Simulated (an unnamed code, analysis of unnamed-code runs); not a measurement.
# Migration in Be2C (Fm-3m): V_Be hop (3.1 Å), charge −2, part 2 of 3

Wanted: path and barrier of a jump of Be in Be2C (Fm-3m) at charge −2. The case: V_Be hop (3.1 Å), in a cell of 48 host atoms with 1 Be taken out.

unnamed code; plane-wave PAW DFT, PBE; nudged elastic band between two relaxed defect structures at fixed charge in a uniform background.

So far: The starting structure; Relaxation of the start point, charge −2; Relaxation of the end point, charge −2.

### Step 4. Nudged elastic band, charge −2

3 movable images are laid between the ends on straight lines. Each image feels the true force across the path and a spring force along it. The highest image is set to climb to the top of the path.

This step: plane-wave PAW DFT, PBE; nudged elastic band between two relaxed defect structures at fixed charge in a uniform background.

File qm2.neb/input.yaml:

```yaml
crystal:
  lattice:
    - [-4.32839412, 4.32839412, 4.32839412]
    - [4.32839412, -4.32839412, 4.32839412]
    - [4.32839412, 4.32839412, -4.32839412]
  atoms:
    - { symbol: Be, position: [0.00599238, 0.00263081, 0.25583742] }
    - { symbol: Be, position: [0.00598544, 0.25566463, 0.00280655] }
    - { symbol: Be, position: [-0.00241329, 0.50028258, 0.74505928] }
    - { symbol: Be, position: [-0.00244377, 0.74487822, 0.50040662] }
    - { symbol: Be, position: [0.25057556, 0.00025289, 0.00039793] }
    - { symbol: Be, position: [0.2505969, 0.2472347, 0.74504673] }
    - { symbol: Be, position: [0.25058898, 0.74484887, 0.24739438] }
    - { symbol: Be, position: [0.50362185, -0.00211437, 0.75345181] }
    - { symbol: Be, position: [0.49518716, 0.24724237, 0.50041301] }
    - { symbol: Be, position: [0.49522941, 0.50026816, 0.24744644] }
    - { symbol: Be, position: [0.50359525, 0.7532923, -0.00196477] }
    - { symbol: Be, position: [0.75059335, 0.00028646, 0.50043338] }
    - { symbol: Be, position: [0.75296645, 0.25563147, 0.25580211] }
    - { symbol: Be, position: [0.75059442, 0.5002603, 0.00044261] }
    - { symbol: Be, position: [0.74820253, 0.75324047, 0.75343767] }
    - { symbol: Be, position: [0.00056106, 0.00025789, 0.7504111] }
    - { symbol: Be, position: [0.01847332, 0.26812915, 0.50046783] }
    - { symbol: Be, position: [0.01846235, 0.50025496, 0.26827745] }
    - { symbol: Be, position: [0.00057891, 0.75026287, 0.00043058] }
    - { symbol: Be, position: [0.25060891, -0.00314014, 0.50043735] }
    - { symbol: Be, position: [0.25058066, 0.26807631, 0.26824289] }
    - { symbol: Be, position: [0.25063251, 0.50027205, -0.0029459] }
    - { symbol: Be, position: [0.25057082, 0.73242274, 0.7325589] }
    - { symbol: Be, position: [0.50056924, 0.00025836, 0.25039539] }
    - { symbol: Be, position: [0.50059935, 0.25025354, 0.00042894] }
    - { symbol: Be, position: [0.48276229, 0.50023536, 0.73262124] }
    - { symbol: Be, position: [0.48277144, 0.73243242, 0.50044105] }
    - { symbol: Be, position: [0.75399978, 0.0036426, 0.00382799] }
    - { symbol: Be, position: [0.75056299, 0.25025509, 0.75040839] }
    - { symbol: Be, position: [0.74721919, 0.50025258, 0.50043398] }
    - { symbol: Be, position: [0.75057276, 0.75027303, 0.25041405] }
    - { symbol: C, position: [0.00166151, 0.00272491, 0.00289756] }
    - { symbol: C, position: [0.00201499, 0.25170061, 0.74936421] }
    - { symbol: C, position: [-0.01392688, 0.5002629, 0.5004321] }
    - { symbol: C, position: [0.00200994, 0.74916919, 0.25183478] }
    - { symbol: C, position: [0.25061036, -0.00223945, 0.74902041] }
    - { symbol: C, position: [0.25061833, 0.23576155, 0.50043217] }
    - { symbol: C, position: [0.25062732, 0.50024465, 0.23593756] }
    - { symbol: C, position: [0.25059422, 0.74885257, -0.00211074] }
    - { symbol: C, position: [0.49917907, -0.00226191, 0.50039811] }
    - { symbol: C, position: [0.49952465, 0.25167288, 0.25184353] }
    - { symbol: C, position: [0.49917546, 0.50025838, -0.00210089] }
    - { symbol: C, position: [0.51511121, 0.76474759, 0.76492139] }
    - { symbol: C, position: [0.75311031, 0.00276937, 0.2515149] }
    - { symbol: C, position: [0.75307721, 0.25132776, 0.00290393] }
    - { symbol: C, position: [0.74807338, 0.50025929, 0.74902357] }
    - { symbol: C, position: [0.74809515, 0.748834, 0.50040427] }
total_charge: -2
basis:
  ecutwfc: 420
  xc_grid: 2
hamiltonian:
  xc: pbe
kpoints:
  mp_grid: { grid: [1, 1, 1] }
scf:
  occupations: { method: fixed }
  max_iter: 80
output:
  forces: true
neb:
  images: 3
  f_tol: 0.03
  climbing: true
  initial_path: linear
  max_iterations: 45
  order_check: false
  final_atoms:
    - { symbol: Be, position: [-0.00071448, -0.00398209, 0.24214998] }
    - { symbol: Be, position: [0.25233431, 0.50210711, 0.49520975] }
[... 4 atom lines left out ...]
    - { symbol: Be, position: [0.25232464, 0.74669326, 0.25060272] }
[... 9 atom lines left out ...]
    - { symbol: Be, position: [-0.00069725, 0.24907364, 0.49413691] }
    - { symbol: Be, position: [-0.00070591, 0.48118316, 0.22971529] }
[... 2 atom lines left out ...]
    - { symbol: Be, position: [0.23143039, 0.24907045, 0.22972938] }
[... 5 atom lines left out ...]
    - { symbol: Be, position: [0.50271088, 0.75249236, 0.50100844] }
    - { symbol: Be, position: [0.76715222, 0.01692704, -0.00242736] }
[... 3 atom lines left out ...]
    - { symbol: C, position: [-0.00070683, -0.01549357, -0.00244214] }
[... 1 atom line left out ...]
    - { symbol: C, position: [-0.0007041, 0.49766689, 0.495054] }
[... 2 atom lines left out ...]
    - { symbol: C, position: [0.24788968, 0.24906592, 0.49502983] }
    - { symbol: C, position: [0.26382337, 0.51359585, 0.26210126] }
[... 6 atom lines left out ...]
    - { symbol: C, position: [0.73476733, 0.24906776, -0.00244253] }
[... 1 atom line left out ...]
    - { symbol: C, position: [0.75040305, 0.75159019, 0.50006543] }
```

Command:

```bash
> dft run input.yaml --threads 4 --pin off --max-ram 7536MiB --backend cpu --events-out ev --progress --plain --runs-dir out
```

Numbers of over 12 decimals in the logs are rounded to 6 here.

What it wrote:

```text
[...]
Warning: neb: disabling space-group detection — the band's intermediate images generally break the endpoint symmetry, so no spatial operation reduces the k-mesh or symmetrises the density, except that a semilocal band can use its path's symmetry ahead of [...]
[...]
parallel-image band execution: 3 concurrent image workers
NEB image 0
Crystal: 47 atoms, lattice volume = 324.370 Å³
Basis set: ecut = 420 eV, 6363 PW (Γ), exchange–correlation on 108×108×108 points (8 copies of the dense FFT grid, shifted against one another)
Bands: 111, of which v1, the nominal top of the filled ones, is band 64 counted from 1 (63 counted from 0)
Symmetry: 1 space group operations
k-points: 1
[...]
SCF iter   1: F=—  HF=-6877.890870 eV  |F-HF|=—  |Δ(HF+E_count)|=         —  Δρ=4.61e-3  dr2=1.05e-1  ethr=1.77e-3  ⟨swp⟩=4.0  Hψ=429  notcnv=0  defer=44
[...]
SCF iter   7: F=-6877.870875 eV  HF=-6877.870875 eV  |F-HF|=4.15e-9  |Δ(HF+E_count)|=   2.80e-8  Δρ=2.18e-6  dr2=1.38e-8  ethr=7.81e-11  ⟨swp⟩=5.0  Hψ=308  notcnv=0
SCF 1 converged in 7 iterations: F = -6877.870875 eV  dr2 = 1.38e-8
[...]
NSCF: frozen V_eff on 1 k-points
NEB image 4
SCF iter   1: F=—  HF=-6877.890638 eV  |F-HF|=—  |Δ(HF+E_count)|=         —  Δρ=4.60e-3  dr2=1.05e-1  ethr=1.77e-3  ⟨swp⟩=4.0  Hψ=429  notcnv=0  defer=44
[...]
SCF iter   7: F=-6877.870888 eV  HF=-6877.870888 eV  |F-HF|=4.17e-9  |Δ(HF+E_count)|=   3.26e-8  Δρ=2.23e-6  dr2=1.42e-8  ethr=7.81e-11  ⟨swp⟩=5.0  Hψ=307  notcnv=0
SCF 2 converged in 7 iterations: F = -6877.870888 eV  dr2 = 1.42e-8
[...]
NEB end point (image 0): max|allowed force component| = 7.991e-3 eV/Å (the criterion of neb.relax_end_points is 1.000e-2)
NEB end point (image 4): max|allowed force component| = 3.730e-3 eV/Å (the criterion of neb.relax_end_points is 1.000e-2)
NEB image 1
SCF iter   1: F=—  HF=-6873.147640 eV  |F-HF|=—  |Δ(HF+E_count)|=         —  Δρ=6.38e-3  dr2=2.38e-1  ethr=1.77e-3  ⟨swp⟩=7.0  Hψ=429  notcnv=0  defer=44
[...]
SCF iter   7: F=-6873.087689 eV  HF=-6873.087689 eV  |F-HF|=6.97e-9  |Δ(HF+E_count)|=   1.66e-7  Δρ=3.22e-6  dr2=3.58e-8  ethr=7.81e-11  ⟨swp⟩=5.0  Hψ=311  notcnv=0
SCF 3 converged in 7 iterations: F = -6873.087689 eV  dr2 = 3.58e-8
NEB image 2
SCF iter   1: F=—  HF=-6864.250387 eV  |F-HF|=—  |Δ(HF+E_count)|=         —  Δρ=1.09e-2  dr2=6.85e-1  ethr=1.77e-3  ⟨swp⟩=5.0  Hψ=511  notcnv=0  defer=44
[...]
SCF iter   7: F=-6864.046640 eV  HF=-6864.046640 eV  |F-HF|=2.10e-8  |Δ(HF+E_count)|=   6.42e-7  Δρ=4.59e-6  dr2=6.15e-8  ethr=7.81e-11  ⟨swp⟩=4.0  Hψ=360  notcnv=0
SCF 4 converged in 7 iterations: F = -6864.046640 eV  dr2 = 6.15e-8
NEB image 3
SCF iter   1: F=—  HF=-6873.148704 eV  |F-HF|=—  |Δ(HF+E_count)|=         —  Δρ=6.39e-3  dr2=2.38e-1  ethr=1.77e-3  ⟨swp⟩=7.0  Hψ=445  notcnv=0  defer=44
[...]
SCF iter   7: F=-6873.088644 eV  HF=-6873.088644 eV  |F-HF|=7.66e-9  |Δ(HF+E_count)|=   1.42e-7  Δρ=3.22e-6  dr2=3.52e-8  ethr=7.81e-11  ⟨swp⟩=5.0  Hψ=312  notcnv=0
SCF 5 converged in 7 iterations: F = -6873.088644 eV  dr2 = 3.52e-8
NEB iter   1: max|band force component| = 3.473e1 eV/Å  barrier→ = 13.8242 eV  barrier← = 13.8242 eV  Δτ_max = 0.1967 Å  (35 SCF iters)
NEB image 1
[...]
iter 1 solved again at ethr=3.31e-4 eV; its pass at ethr=3.10e-3 eV (dr2=4.24e-1 eV) is discarded
[...]
SCF iter   7: F=-6875.197877 eV  HF=-6875.197877 eV  |F-HF|=1.47e-8  |Δ(HF+E_count)|=   6.62e-8  Δρ=2.85e-6  dr2=3.10e-8  ethr=7.81e-11  ⟨swp⟩=4.0  Hψ=295  notcnv=0
SCF 6 converged in 7 iterations: F = -6875.197877 eV  dr2 = 3.10e-8
NEB image 2
[...]
SCF iter   8: F=-6871.110558 eV  HF=-6871.110558 eV  |F-HF|=1.46e-9  |Δ(HF+E_count)|=   2.50e-8  Δρ=1.33e-6  dr2=7.99e-9  ethr=7.81e-11  ⟨swp⟩=4.0  Hψ=256  notcnv=0
SCF 7 converged in 8 iterations: F = -6871.110558 eV  dr2 = 7.99e-9
NEB image 3
[...]
SCF iter   7: F=-6875.198681 eV  HF=-6875.198681 eV  |F-HF|=1.49e-8  |Δ(HF+E_count)|=   6.60e-8  Δρ=2.85e-6  dr2=3.09e-8  ethr=7.81e-11  ⟨swp⟩=4.0  Hψ=295  notcnv=0
SCF 8 converged in 7 iterations: F = -6875.198681 eV  dr2 = 3.09e-8
NEB iter   2: max|band force component| = 1.259e1 eV/Å  barrier→ = 6.7603 eV  barrier← = 6.7603 eV  Δτ_max = 0.1896 Å  (22 SCF iters)
NEB image 1
[...]
SCF iter   7: F=-6876.263953 eV  HF=-6876.263953 eV  |F-HF|=3.72e-10  |Δ(HF+E_count)|=   1.14e-8  Δρ=2.72e-6  dr2=2.50e-8  ethr=7.81e-11  ⟨swp⟩=4.0  Hψ=307  notcnv=0
SCF 9 converged in 7 iterations: F = -6876.263953 eV  dr2 = 2.50e-8
NEB image 2
[...]
SCF iter   7: F=-6873.816178 eV  HF=-6873.816178 eV  |F-HF|=3.24e-8  |Δ(HF+E_count)|=   9.06e-8  Δρ=3.85e-6  dr2=5.84e-8  ethr=7.81e-11  ⟨swp⟩=4.0  Hψ=307  notcnv=0
SCF 10 converged in 7 iterations: F = -6873.816178 eV  dr2 = 5.84e-8
NEB image 3
[...]
SCF iter   7: F=-6876.264175 eV  HF=-6876.264175 eV  |F-HF|=5.77e-10  |Δ(HF+E_count)|=   9.53e-9  Δρ=2.73e-6  dr2=2.56e-8  ethr=7.81e-11  ⟨swp⟩=4.0  Hψ=307  notcnv=0
SCF 11 converged in 7 iterations: F = -6876.264175 eV  dr2 = 2.56e-8
NEB iter   3: max|band force component| = 6.491e0 eV/Å  barrier→ = 4.0547 eV  barrier← = 4.0547 eV  Δτ_max = 0.0959 Å  (21 SCF iters)
[...]
NEB iter   4: max|band force component| = 3.138e0 eV/Å  barrier→ = 3.3852 eV  barrier← = 3.3852 eV  Δτ_max = 0.0669 Å  (18 SCF iters)
[...]
NEB iter   5: max|band force component| = 1.543e0 eV/Å  barrier→ = 3.1348 eV  barrier← = 3.1348 eV  Δτ_max = 0.0638 Å  (18 SCF iters)
[...]
NEB iter   6: max|band force component| = 7.127e-1 eV/Å  barrier→ = 3.0237 eV  barrier← = 3.0237 eV  Δτ_max = 0.0603 Å  (16 SCF iters)
[...]
NEB iter   7: max|band force component| = 2.596e-1 eV/Å  barrier→ = 2.9612 eV  barrier← = 2.9612 eV  CI = image 2  Δτ_max = 0.0343 Å  (16 SCF iters)
[...]
NEB iter   8: max|band force component| = 3.919e-1 eV/Å  barrier→ = 2.9533 eV  barrier← = 2.9534 eV  CI = image 2  Δτ_max = 0.0170 Å  (16 SCF iters)
[...]
NEB iter   9: max|band force component| = 2.008e-1 eV/Å  barrier→ = 2.9421 eV  barrier← = 2.9421 eV  CI = image 2  Δτ_max = 0.0164 Å  (15 SCF iters)
NEB image 1
[...]
SCF iter   4: F=-6876.437725 eV  HF=-6876.437725 eV  |F-HF|=3.58e-8  |Δ(HF+E_count)|=   8.53e-8  Δρ=5.22e-6  dr2=8.03e-8  ethr=7.81e-11  ⟨swp⟩=4.0  Hψ=307  notcnv=0
SCF 30 converged in 4 iterations: F = -6876.437725 eV  dr2 = 8.03e-8
NEB image 2
[...]
SCF iter   5: F=-6874.935164 eV  HF=-6874.935164 eV  |F-HF|=1.36e-9  |Δ(HF+E_count)|=   6.86e-8  Δρ=3.20e-6  dr2=2.19e-8  ethr=7.81e-11  ⟨swp⟩=4.0  Hψ=307  notcnv=0
SCF 31 converged in 5 iterations: F = -6874.935164 eV  dr2 = 2.19e-8
NEB image 3
[...]
SCF iter   4: F=-6876.437935 eV  HF=-6876.437935 eV  |F-HF|=3.61e-8  |Δ(HF+E_count)|=   8.60e-8  Δρ=5.23e-6  dr2=8.07e-8  ethr=7.81e-11  ⟨swp⟩=4.0  Hψ=307  notcnv=0
SCF 32 converged in 4 iterations: F = -6876.437935 eV  dr2 = 8.07e-8
NEB image 1
[...]
NEB image 3
[...]
NEB image 2
[...]
the band table was solved once a step of the walk had ended and its energy, with any forces and stress, was formed, with the checks that follow a solve (687 applications of the Hamiltonian). They found nothing against the state; [...]
NEB iter  10: max|band force component| = 1.926e-2 eV/Å  barrier→ = 2.9357 eV  barrier← = 2.9357 eV  CI = image 2  Δτ_max = 0.0000 Å  (13 SCF iters)
SCF converged after 5 iterations
Free energy (F): -6874.935164 eV
[...]
Internal energy: -6874.935164 eV  (E = F + TS)
E sigma→0 (E₀):  -6874.935164 eV
Fermi energy:    9.516928 eV
[...]
--- Forces (eV/Å), atoms counted from 1 ---
  atom   1  Be     0.00340474    -0.00337334     0.00045980
  atom   2  Be    -0.00006405     0.00005882     0.00502330
  [... 14 atoms left out ...]
  atom  17  Be    -0.00024918    -0.00026352    -0.00224072
  atom  18  Be     0.01059363    -0.01062715     0.00322681
  [... 2 atoms left out ...]
  atom  21  Be    -0.01077358     0.01070931     0.00295141
  [... 5 atoms left out ...]
  atom  27  Be    -0.00866682    -0.00867946     0.00259101
  [... 4 atoms left out ...]
  atom  32  C     -0.00948652     0.01325846    -0.00345449
  [... 1 atom left out ...]
  atom  34  C      0.00957321    -0.01318899    -0.00341066
  [... 2 atoms left out ...]
  atom  37  C     -0.01322370     0.00941420    -0.00332813
  atom  38  C      0.00015457    -0.00004484    -0.00284015
  [... 6 atoms left out ...]
  atom  45  C      0.01322526    -0.00957113    -0.00355288
  [... 2 atoms left out ...]
  max |Σ_I F_I| component: 8.68e-5 eV/Å
--- Band table (eV) ---
[...]
this run last wrote the band of iteration 10 to <dir>
--- NEB band (5 images, 10 band iterations, 190 SCF iterations) ---
  forward barrier  = 2.935711 eV
  backward barrier = 2.935724 eV
  climbing image's point = of an order that was not read
  energies are F+E_penalty+E_count in eV, relative to image 0
  image     s (Å)  Δ vs image 0  max|band force component| (eV/Å)
      0    0.0000      0.000000                                 —
      1    0.9283      1.433150                          7.612e-3
  *   2    1.8566      2.935711                          1.926e-2
      3    2.7850      1.432939                          7.610e-3
      4    3.7134     -0.000013                                 —
  climbing-image geometry (image 2):
  cell:  # Å, volume = 324.3698 Å³
    - [-4.32839412, 4.32839412, 4.32839412]
    - [4.32839412, -4.32839412, 4.32839412]
    - [4.32839412, 4.32839412, -4.32839412]
  atoms:
    - { symbol: Be, position: [0.003830, -0.003841, 0.248996] }
    - { symbol: Be, position: [0.046028, 0.295750, 0.248997] }
    - { symbol: Be, position: [0.000549, 0.498440, 0.743035] }
    - { symbol: Be, position: [0.000564, 0.755809, 0.506236] }
    - { symbol: Be, position: [0.248851, -0.006958, -0.008241] }
    - { symbol: Be, position: [0.248723, 0.250267, 0.743035] }
    - { symbol: Be, position: [0.257579, 0.746451, 0.248997] }
    - { symbol: Be, position: [0.506511, 0.004401, 0.754957] }
    - { symbol: Be, position: [0.506089, 0.250280, 0.506235] }
    - { symbol: Be, position: [0.496736, 0.507298, 0.248995] }
    - { symbol: Be, position: [0.499972, 0.749689, -0.004425] }
    - { symbol: Be, position: [0.753394, 0.003111, 0.502418] }
    - { symbol: Be, position: [0.746437, 0.253544, 0.248996] }
    - { symbol: Be, position: [0.743323, 0.498569, -0.008245] }
    - { symbol: Be, position: [0.754685, 0.756229, 0.754958] }
    - { symbol: Be, position: [0.003434, 0.023668, 0.769518] }
    - { symbol: Be, position: [0.008921, 0.258638, 0.502669] }
    - { symbol: Be, position: [0.001939, 0.522792, 0.248996] }
    - { symbol: Be, position: [0.003018, 0.750475, -0.000615] }
    - { symbol: Be, position: [0.252630, 8.654251480894048e-5, 0.498608] }
    - { symbol: Be, position: [0.273076, 0.251668, 0.248997] }
    - { symbol: Be, position: [0.230970, 0.480688, -0.006378] }
    - { symbol: Be, position: [0.253429, 0.732629, 0.728474] }
    - { symbol: Be, position: [0.501275, -0.002083, 0.248996] }
    - { symbol: Be, position: [0.500758, 0.252736, -0.000615] }
    - { symbol: Be, position: [0.482910, 0.503147, 0.728472] }
    - { symbol: Be, position: [0.486343, 0.736060, 0.504369] }
    - { symbol: Be, position: [0.755250, 0.004966, -0.004675] }
    - { symbol: Be, position: [0.773951, 0.253151, 0.769518] }
    - { symbol: Be, position: [0.750368, 0.502346, 0.498607] }
    - { symbol: Be, position: [0.748201, 0.750994, 0.248996] }
    - { symbol: C, position: [0.006964, -0.000961, 0.008066] }
    - { symbol: C, position: [0.002925, 0.252643, 0.734228] }
    - { symbol: C, position: [-0.009749, 0.497610, 0.489924] }
    - { symbol: C, position: [0.001237, 0.752836, 0.248997] }
    - { symbol: C, position: [0.253601, 0.003317, 0.748997] }
    - { symbol: C, position: [0.247895, 0.239969, 0.489928] }
    - { symbol: C, position: [0.255430, 0.505145, 0.248996] }
    - { symbol: C, position: [0.249104, 0.746649, -0.004106] }
    - { symbol: C, position: [0.502207, -0.000250, 0.502099] }
    - { symbol: C, position: [0.503117, 0.250952, 0.248996] }
    - { symbol: C, position: [0.496933, 0.498822, -0.004106] }
    - { symbol: C, position: [0.517695, 0.767412, 0.763765] }
    - { symbol: C, position: [0.752360, 0.002077, 0.248997] }
    - { symbol: C, position: [0.749324, 0.256684, 0.008068] }
    - { symbol: C, position: [0.753601, 0.503318, 0.748996] }
    - { symbol: C, position: [0.750034, 0.751924, 0.502099] }
```

The job ended after 36 s (4 threads of Arm Neoverse V1, shared host; peak memory 0.83 GiB; 1.8 min of CPU time).

Images along the path:

```csv
image,path (Å),energy (eV),"Be2: x, y, z (Å)"
0,0.000,0.0000,"1.093, -1.069, 1.120"
1,0.928,1.4331,"1.579, -0.583, 0.697"
2,1.857,2.9357,"2.159, -0.003, 0.402"
3,2.785,1.4329,"2.739, 0.577, 0.698"
4,3.713,0.0000,"3.225, 1.062, 1.122"
```

Numbers from this step:

| Item | Value |
| --- | --- |
| free energy | -6874.9352 eV |
| barrier forward | 2.936 eV |
| barrier backward | 2.936 eV |
| end less start | -1.32e-5 eV |
| hop length | 3.014 Å |

Track of the atom that was set to move:

```csv
image,x (Å),y (Å),z (Å),nearest neighbour,distance (Å)
0,1.093,-1.069,1.12,C,1.807
1,1.579,-0.583,0.697,C,1.696
2,2.159,-0.003,0.402,C,1.813
3,2.739,0.577,0.698,C,1.696
4,3.225,1.062,1.122,C,1.807
```

The band met its tolerance of 0.03 eV/Å after 10 iterations, with image 2 on top (the start counts as 0). Be2, which moves farthest between the ends, has 4 C at 1.81 to 1.89 Å nearest at the start and 1 C at 1.81 Å and 2 Be at 1.84 Å at the top.

(Part 2 of 3 ends here.)

[Logs are printed without paths, hosts, clocks, repeated set-up lines and the standing remarks that a program may print on its own settings, such as how far it seeks lower states.]

[Hosts, paths, dates, database ids (printed as entryN), source tags and the programs' standing remarks are cut or masked in the printed files.]
